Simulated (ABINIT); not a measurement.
Some values are withheld and marked by numbers in brackets.

## BeSe (F-43m): third-order response

The structure is cubic, space group F-43m (No. 216). Conventional cell: a = 5.061 Å, b = 5.061 Å, c = 5.061 Å, α = 90.00°, β = 90.00°, γ = 90.00°. Nearest to Be lie 4 Se at 2.19 Å. Nearest to Se lie 4 Be at 2.19 Å. Farther neighbours and most contacts between anions are not listed.

- method: DFT LDA, scalar-relativistic, plane waves, HGH norm-conserving pseudopotentials
- program: ABINIT 10.8.3
- settings of one run: cutoff 40 Ha, 8×8×8 k-mesh, ecutsm 0.5 Ha, nonlocal form Legendre, fixed occupations, q point (0, 0, 0), field response on, Raman on, tolvrs 1.00e-10
- notes: The database entry behind the starting cell differs from later determinations by our own check (about 1.3 % short). The program’s warnings: Pseudopotential file pspxc: 1, not equal TO input ixc: 7 
 and input ival=0 not equal disk file ival=4
. These are harmonic frequencies at zero temperature: anharmonic shifts and linewidths and thermal expansion are left out.
- space group after relaxation: F-43m
- volume per atom: 16.2 Å³
- highest optical zone-centre mode (no LO-TO term): [1]
- highest mode moved by the LO-TO term: 571.2 cm⁻¹
- mean high-frequency dielectric constant: 6.19
- largest Born charge in size (third of the trace): 1.50 e
- mean static dielectric constant: 7.80
- imaginary optical modes at the zone centre (no q mesh in this session): none

**Question.** What are the withheld values?

[1] highest optical zone-centre mode (no LO-TO term) (BeSe): 509.1 cm⁻¹. The largest Raman activity of BeSe (F-43m) lies at 509 cm⁻¹ and the strongest infrared line at 509 cm⁻¹ (transverse modes).

Wall times in the study that this comes from, which may hold more runs than are used here (ABINIT, LDA, BeSe, 2 atoms, cutoff 40 Ha), on shared hosts:

| run | k-mesh | hardware | wall time |
| --- | --- | --- | --- |
| single point | 6×6×6 | 2 MPI ranks of AMD EPYC 9R45 (Zen 5) | 4.1 s |
| relax cell and atoms | 8×8×8 | 2 MPI ranks of AMD EPYC 9R45 (Zen 5) | 14 s |
| single point | 8×8×8 | 2 MPI ranks of AMD EPYC 9R45 (Zen 5) | 5 s |
| non-self-consistent bands | 8×8×8 | 2 MPI ranks of AMD EPYC 9R45 (Zen 5) | 3.8 s |
| zone-centre linear response | 8×8×8 | 2 MPI ranks of AMD EPYC 9R45 (Zen 5) | 4.1 min |
| zone-centre analysis | 8×8×8 | 1 thread of AMD EPYC 9R45 (Zen 5) | 1.3 s |

Each time is that of one step. Some steps read the files of earlier runs, which need not all be listed here.

[Hosts, paths, dates, database ids (printed as entryN), source tags and the programs' standing remarks are cut or masked in the printed files.]
